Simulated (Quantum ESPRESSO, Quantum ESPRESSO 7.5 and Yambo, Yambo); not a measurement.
## PbO (P4/nmm): Bethe-Salpeter spectra with Yambo

Wanted: excitons and ε₂ of PbO (P4/nmm), with cost.

Main program and level: Quantum ESPRESSO 7.5 and Yambo 5.3.0; PBE and many-body steps on it, plane waves.

This is a report of a sequence of runs, with most program output left out.

The database entry behind the starting cell differs from later determinations by our own check (c about 1 % long), so it need not match the best structure at ambient conditions.

## 1. Set-up

Symmetry: P4/nmm, No. 129, tetragonal system. Conventional cell: a = 3.960 Å, b = 3.960 Å, c = 5.070 Å, α = 90.00°, β = 90.00°, γ = 90.00°. Pb has 4 O at 2.32 Å nearest. Nearest to O lie 4 Pb at 2.32 Å. Farther neighbours and most contacts between anions are not listed.

The cell and positions come from the Crystallography Open Database and are kept as given unless a step says otherwise. Spin-orbit coupling is left out unless a step names it.

## 2. Empty states on the mesh, 4×4×2 mesh, 280 bands

This step: Quantum ESPRESSO 7.5; DFT, PBE, plane waves, norm-conserving pseudopotentials.

The sums over transitions need many empty states on a uniform mesh; this step solves for them.

Input file pw.in:

```
&control
  calculation = 'nscf'
  prefix = 'x'
  outdir = 'o'
  pseudo_dir = 'pseudo'
/
&system
  ibrav = 0
  nat = 4
  ntyp = 2
  ecutwfc = 76.0
  nbnd = 280
  force_symmorphic = .true.
/
&electrons
  conv_thr = 1e-9
  electron_maxstep = 80
  diago_full_acc = .true.
  diago_thr_init = 5e-6
/
ATOMIC_SPECIES
  Pb 207.2 Pb.upf
  O 15.999 O.upf
CELL_PARAMETERS angstrom
  3.9600000000 0.0000000000 0.0000000000
  0.0000000000 3.9600000000 0.0000000000
  0.0000000000 0.0000000000 5.0700000000
ATOMIC_POSITIONS crystal
  Pb 0.0000000000 0.5000000000 0.2385140000
  Pb 0.5000000000 0.0000000000 0.7614860000
  O 0.0000000000 0.0000000000 0.0000000000
  O 0.5000000000 0.5000000000 0.0000000000
K_POINTS automatic
  4 4 2 0 0 0
```

Started as:

```
$ OMP_NUM_THREADS=1 mpirun -n 4 pw.x -nk 4 -in pw.in > pw.out
```

Elapsed: 56 s, on 4 MPI ranks of Arm Neoverse V2, shared host; peak memory 0.8 GiB; 3.7 min of CPU time.

Numbers from this step:

* gap: 1.140 eV
* k of the valence top: 0, 0, 0
* k of the conduction bottom: -0.5, -0.5, 0
* least direct gap: 2.140 eV
* k points computed: 12
* lowest point of the top converged band, above the valence top: 114.7059 eV

On this mesh the gap is 1.140 eV.

The density comes from a self-consistent run that is not shown.

## 3. Conversion and set-up

This step: Yambo 5.3.0; conversion and set-up on PBE, plane waves, norm-conserving pseudopotentials.

The states are converted to the many-body program's format and the q mesh is built.

Started as:

```
$ (cd o/x.save; p2y > p2y.log; mv SAVE ../..); yambo > setup.log
```

## 4. Screening and self-energy, 4×4×2 mesh, 280 bands, screening to 210.9 eV

G0W0 replaces the xc potential by the self-energy, built once from these orbitals. Only a window of levels is corrected, while the sums run over the empty bands that the input names.

This step: G0W0 on PBE, plane waves, norm-conserving pseudopotentials.

Input file gw1.in:

```
HF_and_locXC
gw0
dyson
ppa
em1d
rim_cut
RandQpts= 1000000
RandGvec= 1 RL
EXXRLvcs= 76 Ry
VXCRLvcs= 304 Ry
Chimod= "HARTREE"
% BndsRnXp
 1 | 280 |
%
NGsBlkXp= 15.5 Ry
% LongDrXp
 1 | 1 | 1 |
%
% GbndRnge
 1 | 280 |
%
DysSolver= "n"
ExtendOut
PPAPntXp= 27.21138 eV
% QPkrange
 1 | 1 | 27 | 30 |
 11 | 11 | 27 | 30 |
%
```

Started as:

```
$ OMP_NUM_THREADS=1 mpirun -n 4 yambo -F gw1.in -J gw1 -C gw1 > gw1.log
```

This step gave:

| Property | Result |
| --- | --- |
| G0W0 gap on the points computed | 1.318 eV |
| starting gap on the mesh | 1.140 eV |
| k of the valence top | 0, 0, 0 |
| k of the conduction bottom | -0.5, -0.5, 0 |
| least direct G0W0 gap on the computed points | 2.204 eV |

The gap on the mesh goes from 1.14 eV to 1.32 eV, a correction of +0.18 eV.

The gap opens by 0.178 eV; the next steps shift the empty bands rigidly by 0.064 eV, the correction at the start's least direct gap.

## 5. Excitons

Optical absorption needs the electron-hole interaction, solved here in a basis of vertical transitions on the mesh.

This step: Bethe-Salpeter equation on PBE with a scissors shift, plane waves, norm-conserving pseudopotentials.

Input file bse3.in:

```
optics
bss
bse
em1s
dipoles
rim_cut
RandQpts= 1000000
RandGvec= 1 RL
Chimod= "HARTREE"
BSKmod= "SEX"
BSEmod= "resonant"
BSSmod= "d"
BSENGexx= 30 Ry
BSENGBlk= 6 Ry
% BSEQptR
 1 | 1 |
%
% BSEBands
 23 | 32 |
%
% BEnRange
 0 | 7 | eV
%
% BDmRange
 0.1 | 0.1 | eV
%
BEnSteps= 141
% BLongDir
 1 | 0 | 0 |
%
% BndsRnXs
 1 | 145 |
%
NGsBlkXs= 6 Ry
% LongDrXs
 1 | 1 | 1 |
%
% KfnQP_E
 0.064 | 1.0 | 1.0 |
%
WRbsWF
```

Started as:

```
$ OMP_NUM_THREADS=1 mpirun -n 4 yambo -F bse3.in -J bse3 -C bse3 > bse3.log
```

Numbers from this step:

```yaml
transitions_in_the_window: 768
direct_gap_of_the_transition_levels: 2.204 eV
lowest_state: 1.828 eV
first_strong_exciton_over_a_fiftieth_of_the_strongest_listed: 1.828 eV
binding_of_the_lowest_state_below_the_direct_gap: 0.3754 eV
coulomb_term_of_one_mesh_cell: 0.4477 eV
```

The binding is 0.84 times the screened Coulomb term of one mesh cell (0.45 eV), so it is not shown settled.

The lowest state lies at 1.828 eV, 0.375 eV under the direct gap.

Lines within 3 meV are set at the lowest of them, and the highest group, which the list may cut short, is left out. Exciton lines, with heights relative to the strongest:

```
position (eV)  lines merged  strength, relative
        1.828             2                  38
        1.834             2                 3.8
        2.115             1                 0.0
        2.588             1                  33
        2.596             1                  26
        2.606             1                 7.9
        2.614             1                 0.9
        2.881             1                 0.0
        2.986             1                 0.0
        3.009             2                 0.0
        3.092             1                 0.0
        3.145             3                 100
        3.159             1                 0.0
        3.243             1                 0.0
        3.257             2                  85
        3.272             1                 0.0
        3.320             1                 0.0
```

The ε₂ has structure finer than the step of the table below, so its rows give means over 0.25 eV, whole bins alone (the curve runs from 0 to 7 eV). Peaks (eV: height): BSE 1.850: 6.73, 2.600: 11.7, 3.200: 24.9, 4.550: 8.65, 5.250: 9.63; no electron-hole interaction 2.200: 5.74, 2.950: 7.93, 3.850: 16.6, 4.950: 8.12, 5.700: 8.74, 6.200: 12.2.

Field along x; broadening 0.1 eV; transition window only. Limits: finite bands, cutoff and mesh; no spin-orbit coupling; coarse k mesh; exciton not shown settled in the k mesh. The ε₂ by photon energy; means over each step:

```
photon energy (eV)    BSE  no electron-hole interaction
              0.25  0.121                        0.0799
              0.50  0.149                        0.0940
              0.75  0.191                         0.113
              1.00  0.262                         0.141
              1.25  0.410                         0.184
              1.50  0.920                         0.264
              1.75   4.32                         0.468
              2.00   2.86                          1.64
              2.25   1.86                          3.99
              2.50   7.02                          1.35
              2.75   6.14                          2.40
              3.00   10.4                          5.83
              3.25   22.3                          3.31
              3.50   14.1                          10.8
              3.75   9.82                          16.2
              4.00   3.37                          14.7
              4.25   3.83                          7.66
              4.50   6.79                          3.28
              4.75   5.47                          4.63
              5.00   6.15                          6.94
              5.25   8.51                          5.98
              5.50   7.73                          5.96
              5.75   8.20                          7.91
              6.00   6.29                          7.70
              6.25   3.08                          11.1
              6.50   2.27                          6.61
              6.75   1.96                          3.67
```

## 6. Triplet (no exchange term)

bse4.in, as its differences from bse3.in of step 5:

```diff
@@ -12,3 +12,3 @@
 BSSmod= "d"
-BSENGexx= 30 Ry
+BSENGexx= 1 RL
 BSENGBlk= 6 Ry
@@ -18,6 +18,6 @@
 % BSEBands
- 23 | 32 |
+ 25 | 32 |
 %
 % BEnRange
- 0 | 7 | eV
+ 0 | 6 | eV
 %
@@ -26,3 +26,3 @@
 %
-BEnSteps= 141
+BEnSteps= 121
 % BLongDir
```

Started as:

```
$ OMP_NUM_THREADS=1 mpirun -n 4 yambo -F bse4.in -J bse4,bse3_W -C bse4 > bse4.log
```

The lowest triplet lies at 1.818 eV; without spin-orbit coupling triplets are dark, so no spectrum is read.

## 7. Field along z

Input file bse5.in:

```
optics
bss
bse
em1s
dipoles
rim_cut
RandQpts= 1000000
RandGvec= 1 RL
Chimod= "HARTREE"
BSKmod= "SEX"
BSEmod= "resonant"
BSSmod= "h"
BSENGexx= 30 Ry
BSENGBlk= 6 Ry
% BSEQptR
 1 | 1 |
%
% BSEBands
 23 | 32 |
%
% BEnRange
 0 | 7 | eV
%
% BDmRange
 0.1 | 0.1 | eV
%
BEnSteps= 141
% BLongDir
 0 | 0 | 1 |
%
% BndsRnXs
 1 | 145 |
%
NGsBlkXs= 6 Ry
% LongDrXs
 1 | 1 | 1 |
%
% KfnQP_E
 0.064 | 1.0 | 1.0 |
%
BSHayTrs= -0.02
```

Started as:

```
$ OMP_NUM_THREADS=1 mpirun -n 4 yambo -F bse5.in -J bse5,bse3_W -C bse5 > bse5.log
```

This step gave:

```yaml
transitions_in_the_window: 768
direct_gap_of_the_transition_levels: 2.204 eV
```

## 8. Beyond Tamm-Dancoff

Input file bse6.in:

```
optics
bss
bse
em1s
dipoles
rim_cut
RandQpts= 1000000
RandGvec= 1 RL
Chimod= "HARTREE"
BSKmod= "SEX"
BSEmod= "coupling"
BSSmod= "d"
BSENGexx= 30 Ry
BSENGBlk= 6 Ry
% BSEQptR
 1 | 1 |
%
% BSEBands
 25 | 32 |
%
% BEnRange
 0 | 6 | eV
%
% BDmRange
 0.1 | 0.1 | eV
%
BEnSteps= 121
% BLongDir
 1 | 0 | 0 |
%
% BndsRnXs
 1 | 145 |
%
NGsBlkXs= 6 Ry
% LongDrXs
 1 | 1 | 1 |
%
% KfnQP_E
 0.064 | 1.0 | 1.0 |
%
WRbsWF
```

Started as:

```
$ OMP_NUM_THREADS=1 mpirun -n 4 yambo -F bse6.in -J bse6,bse3_W -C bse6 > bse6.log
```

Numbers from this step:

```
transitions in the window                                      : 512
direct gap of the transition levels                            : 2.204 eV
lowest state                                                   : 1.828 eV
first strong exciton (over a fiftieth of the strongest listed) : 1.828 eV
binding of the lowest state below the direct gap               : 0.3753 eV
Coulomb term of one mesh cell                                  : 0.4477 eV
```

The binding is 0.84 times the screened Coulomb term of one mesh cell (0.45 eV), so it is not shown settled.

The lowest state lies at 1.828 eV, 0.375 eV under the direct gap.

The ε₂ has structure finer than the step of the table below, so its rows give means over 0.2 eV, whole bins alone (the curve runs from 0 to 6 eV). Peaks (eV: height): BSE 1.85: 6.38, 2.60: 10.9, 3.20: 22.9, 4.55: 7.59, 5.30: 7.26; no electron-hole interaction 2.20: 5.71, 2.95: 7.90, 3.85: 16.6, 4.95: 8.05, 5.70: 8.29.

Field along x; broadening 0.1 eV; transition window only. Limits: finite bands, cutoff and mesh; no spin-orbit coupling; coarse k mesh; exciton not shown settled in the k mesh. The ε₂ by photon energy; means over each step:

```
photon energy (eV)     BSE  no electron-hole interaction
               0.2  0.0254                        0.0151
               0.4  0.0529                        0.0311
               0.6  0.0853                        0.0488
               0.8   0.127                        0.0697
               1.0   0.188                        0.0958
               1.2   0.291                         0.131
               1.4   0.519                         0.185
               1.6    1.40                         0.279
               1.8    5.04                         0.503
               2.0    2.48                          1.46
               2.2    1.49                          4.50
               2.4    3.28                          1.81
               2.6    8.75                          1.25
               2.8    4.53                          3.07
               3.0    9.15                          6.23
               3.2    21.5                          3.01
               3.4    15.0                          6.18
               3.6    11.5                          14.9
               3.8    7.11                          16.2
               4.0    2.76                          14.7
               4.2    2.79                          9.34
               4.4    4.75                          3.89
               4.6    6.06                          3.38
               4.8    4.42                          4.98
               5.0    4.86                          7.10
               5.2    5.75                          5.63
               5.4    6.49                          5.50
               5.6    4.74                          6.68
               5.8    5.60                          7.01
```

## 9. Finite momentum (q 2)

Input file bse7.in:

```
optics
bss
bse
em1s
dipoles
rim_cut
RandQpts= 1000000
RandGvec= 1 RL
Chimod= "HARTREE"
BSKmod= "SEX"
BSEmod= "resonant"
BSSmod= "d"
BSENGexx= 30 Ry
BSENGBlk= 6 Ry
% BSEQptR
 2 | 2 |
%
% BSEBands
 25 | 32 |
%
% BEnRange
 0 | 5 | eV
%
% BDmRange
 0.1 | 0.1 | eV
%
BEnSteps= 101
% BLongDir
 1 | 0 | 0 |
%
% BndsRnXs
 1 | 145 |
%
NGsBlkXs= 6 Ry
% LongDrXs
 1 | 1 | 1 |
%
% KfnQP_E
 0.064 | 1.0 | 1.0 |
%
WRbsWF
```

Started as:

```
$ OMP_NUM_THREADS=1 mpirun -n 4 yambo -F bse7.in -J bse7,bse3_W -C bse7 > bse7.log
```

This step gave:

| Property | Result |
| --- | --- |
| transitions in the window | 512 |
| lowest state | 1.832 eV |
| first strong exciton (over a fiftieth of the strongest listed) | 1.839 eV |

The lowest state lies at 1.832 eV.

## 10. Finite momentum (q 3)

bse8.in, as its differences from bse7.in of step 9:

```diff
@@ -15,3 +15,3 @@
 % BSEQptR
- 2 | 2 |
+ 3 | 3 |
 %
```

Started as:

```
$ OMP_NUM_THREADS=1 mpirun -n 4 yambo -F bse8.in -J bse8,bse3_W -C bse8 > bse8.log
```

Numbers from this step:

```yaml
transitions_in_the_window: 512
lowest_state: 2.277 eV
first_strong_exciton_over_a_fiftieth_of_the_strongest_listed: 2.281 eV
```

The lowest state lies at 2.277 eV.

The ε₂ has structure finer than the step of the table below, so its rows give means over 0.2 eV, whole bins alone (the curve runs from 0 to 5 eV). Peaks (eV: height): BSE 2.70: 5.68, 3.00: 8.96, 3.90: 6.26, 4.85: 9.02; no electron-hole interaction 3.40: 8.12, 4.25: 7.45, 4.55: 7.83, 4.90: 7.68.

Longitudinal response along q; broadening 0.1 eV; transition window only; momentum transfer q number 3. Limits: finite bands, cutoff and mesh; no spin-orbit coupling; coarse k mesh; exciton not shown settled in the k mesh. ε₂ against photon energy; means over each step:

```
photon energy (eV)     BSE  no electron-hole interaction
               0.2  0.0481                        0.0402
               0.4  0.0542                        0.0446
               0.6  0.0617                        0.0497
               0.8  0.0711                        0.0559
               1.0  0.0830                        0.0634
               1.2  0.0987                        0.0727
               1.4   0.120                        0.0846
               1.6   0.152                        0.1000
               1.8   0.201                         0.121
               2.0   0.291                         0.150
               2.2   0.522                         0.195
               2.4   0.936                         0.273
               2.6    3.12                         0.443
               2.8    4.98                         0.839
               3.0    7.70                          2.79
               3.2    4.23                          3.84
               3.4    3.23                          7.11
               3.6    4.76                          6.03
               3.8    5.05                          3.63
               4.0    5.22                          4.05
               4.2    4.57                          6.36
               4.4    4.73                          6.48
               4.6    6.98                          6.81
               4.8    7.78                          6.50
```

## 11. RPA with local fields (no direct term)

Input file bse9.in:

```
optics
bss
bse
em1s
dipoles
rim_cut
RandQpts= 1000000
RandGvec= 1 RL
Chimod= "HARTREE"
BSKmod= "HARTREE"
BSEmod= "resonant"
BSSmod= "h"
BSENGexx= 30 Ry
BSENGBlk= 6 Ry
% BSEQptR
 1 | 1 |
%
% BSEBands
 23 | 32 |
%
% BEnRange
 0 | 7 | eV
%
% BDmRange
 0.1 | 0.1 | eV
%
BEnSteps= 141
% BLongDir
 1 | 0 | 0 |
%
% BndsRnXs
 1 | 145 |
%
NGsBlkXs= 6 Ry
% LongDrXs
 1 | 1 | 1 |
%
% KfnQP_E
 0.064 | 1.0 | 1.0 |
%
BSHayTrs= -0.02
```

Started as:

```
$ OMP_NUM_THREADS=1 mpirun -n 4 yambo -F bse9.in -J bse9,bse3_W -C bse9 > bse9.log
```

Numbers from this step:

```
transitions in the window           : 768
direct gap of the transition levels : 2.204 eV
```

## 12. Solver that the build lacks

Input file bse10.in:

```
optics
bss
bse
em1s
dipoles
rim_cut
RandQpts= 1000000
RandGvec= 1 RL
Chimod= "HARTREE"
BSKmod= "SEX"
BSEmod= "resonant"
BSSmod= "s"
BSENGexx= 30 Ry
BSENGBlk= 6 Ry
% BSEQptR
 1 | 1 |
%
% BSEBands
 25 | 32 |
%
% BEnRange
 0 | 5 | eV
%
% BDmRange
 0.1 | 0.1 | eV
%
BEnSteps= 101
% BLongDir
 1 | 0 | 0 |
%
% BndsRnXs
 1 | 145 |
%
NGsBlkXs= 6 Ry
% LongDrXs
 1 | 1 | 1 |
%
% KfnQP_E
 0.064 | 1.0 | 1.0 |
%
WRbsWF
```

Started as:

```
$ OMP_NUM_THREADS=1 mpirun -n 4 yambo -F bse10.in -J bse10,bse3_W -C bse10 > bse10.log
```

The run ended normally, though the input holds a fault or crude settings.

The fault put into this input: solver that the build lacks.

## 13. Empty states on the mesh, 4×4×4 mesh, 91 bands

This step: Quantum ESPRESSO 7.5; DFT, PBE, plane waves, norm-conserving pseudopotentials.

pw.in: that of step 2 with these lines changed.

```diff
@@ -11,3 +11,3 @@
   ecutwfc = 76.0
-  nbnd = 280
+  nbnd = 91
   force_symmorphic = .true.
@@ -33,2 +33,2 @@
 K_POINTS automatic
-  4 4 2 0 0 0
+  4 4 4 0 0 0
```

Started as:

```
$ OMP_NUM_THREADS=1 mpirun -n 4 pw.x -nk 4 -in pw.in > pw.out
```

Run time: 20 s. Hardware: 4 MPI ranks; peak memory 0.41 GiB.

This step gave:

```yaml
gap: 1.140 eV
k_of_the_valence_top: 0, 0, 0
k_of_the_conduction_bottom: -0.5, -0.5, 0
least_direct_gap: 2.140 eV
k_points_computed: 18
lowest_point_of_the_top_converged_band_above_the_valence_top: 42.11 eV
```

On this mesh the gap is 1.140 eV.

## 14. Conversion and set-up

This step: Yambo 5.3.0; conversion and set-up on PBE, plane waves, norm-conserving pseudopotentials.

Started as:

```
$ (cd o/x.save; p2y > p2y.log; mv SAVE ../..); yambo > setup.log
```

## 15. k mesh (4×4×4)

This step: Bethe-Salpeter equation on PBE with a scissors shift, plane waves, norm-conserving pseudopotentials.

Input file bse12.in:

```
optics
bss
bse
em1s
dipoles
rim_cut
RandQpts= 1000000
RandGvec= 1 RL
Chimod= "HARTREE"
BSKmod= "SEX"
BSEmod= "resonant"
BSSmod= "d"
BSENGexx= 30 Ry
BSENGBlk= 4 Ry
% BSEQptR
 1 | 1 |
%
% BSEBands
 23 | 32 |
%
% BEnRange
 0 | 6 | eV
%
% BDmRange
 0.1 | 0.1 | eV
%
BEnSteps= 121
% BLongDir
 1 | 0 | 0 |
%
% BndsRnXs
 1 | 91 |
%
NGsBlkXs= 4 Ry
% LongDrXs
 1 | 1 | 1 |
%
% KfnQP_E
 0.064 | 1.0 | 1.0 |
%
WRbsWF
```

Started as:

```
$ OMP_NUM_THREADS=1 mpirun -n 4 yambo -F bse12.in -J bse12 -C bse12 > bse12.log
```

Numbers from this step:

| Item | Value |
| --- | --- |
| transitions in the window | 1536 |
| direct gap of the transition levels | 2.204 eV |
| lowest state | 1.884 eV |
| first strong exciton (over a fiftieth of the strongest listed) | 1.884 eV |
| binding of the lowest state below the direct gap | 0.3197 eV |
| Coulomb term of one mesh cell | 0.3659 eV |

The binding is 0.87 times the screened Coulomb term of one mesh cell (0.37 eV), so it is not shown settled.

The lowest state lies at 1.884 eV, 0.320 eV under the direct gap.

## 16. Empty states on the mesh, 6×6×4 mesh, 91 bands

This step: Quantum ESPRESSO 7.5; DFT, PBE, plane waves, norm-conserving pseudopotentials.

pw.in: that of step 13 with these lines changed.

```diff
@@ -33,2 +33,2 @@
 K_POINTS automatic
-  4 4 4 0 0 0
+  6 6 4 0 0 0
```

Started as:

```
$ OMP_NUM_THREADS=1 mpirun -n 4 pw.x -nk 4 -in pw.in > pw.out
```

Run time: 32 s. Hardware: 4 MPI ranks; peak memory 0.41 GiB; 2.1 min of CPU time.

Numbers from this step:

- gap: 1.140 eV
- k of the valence top: 0, 0, 0
- k of the conduction bottom: -0.5, -0.5, 0
- least direct gap: 2.140 eV
- k points computed: 30
- lowest point of the top converged band, above the valence top: 42.11 eV

On this mesh the gap is 1.140 eV.

## 17. Conversion and set-up

This step: Yambo 5.3.0; conversion and set-up on PBE, plane waves, norm-conserving pseudopotentials.

Started as:

```
$ (cd o/x.save; p2y > p2y.log; mv SAVE ../..); yambo > setup.log
```

[end of part 1 of 2]

[Paths, hosts, dates, memory and timing lines, banners, echoed tables and standing remarks are left out of the program output.]

[Logs are printed without paths, hosts, clocks, repeated set-up lines and the standing remarks that a program may print on its own settings, such as how far it seeks lower states.]

[Runs of the session that timed out or met a known fault of the program may be left out.]

[Hosts, paths, dates, database ids (printed as entryN), source tags and the programs' standing remarks are cut or masked in the printed files.]
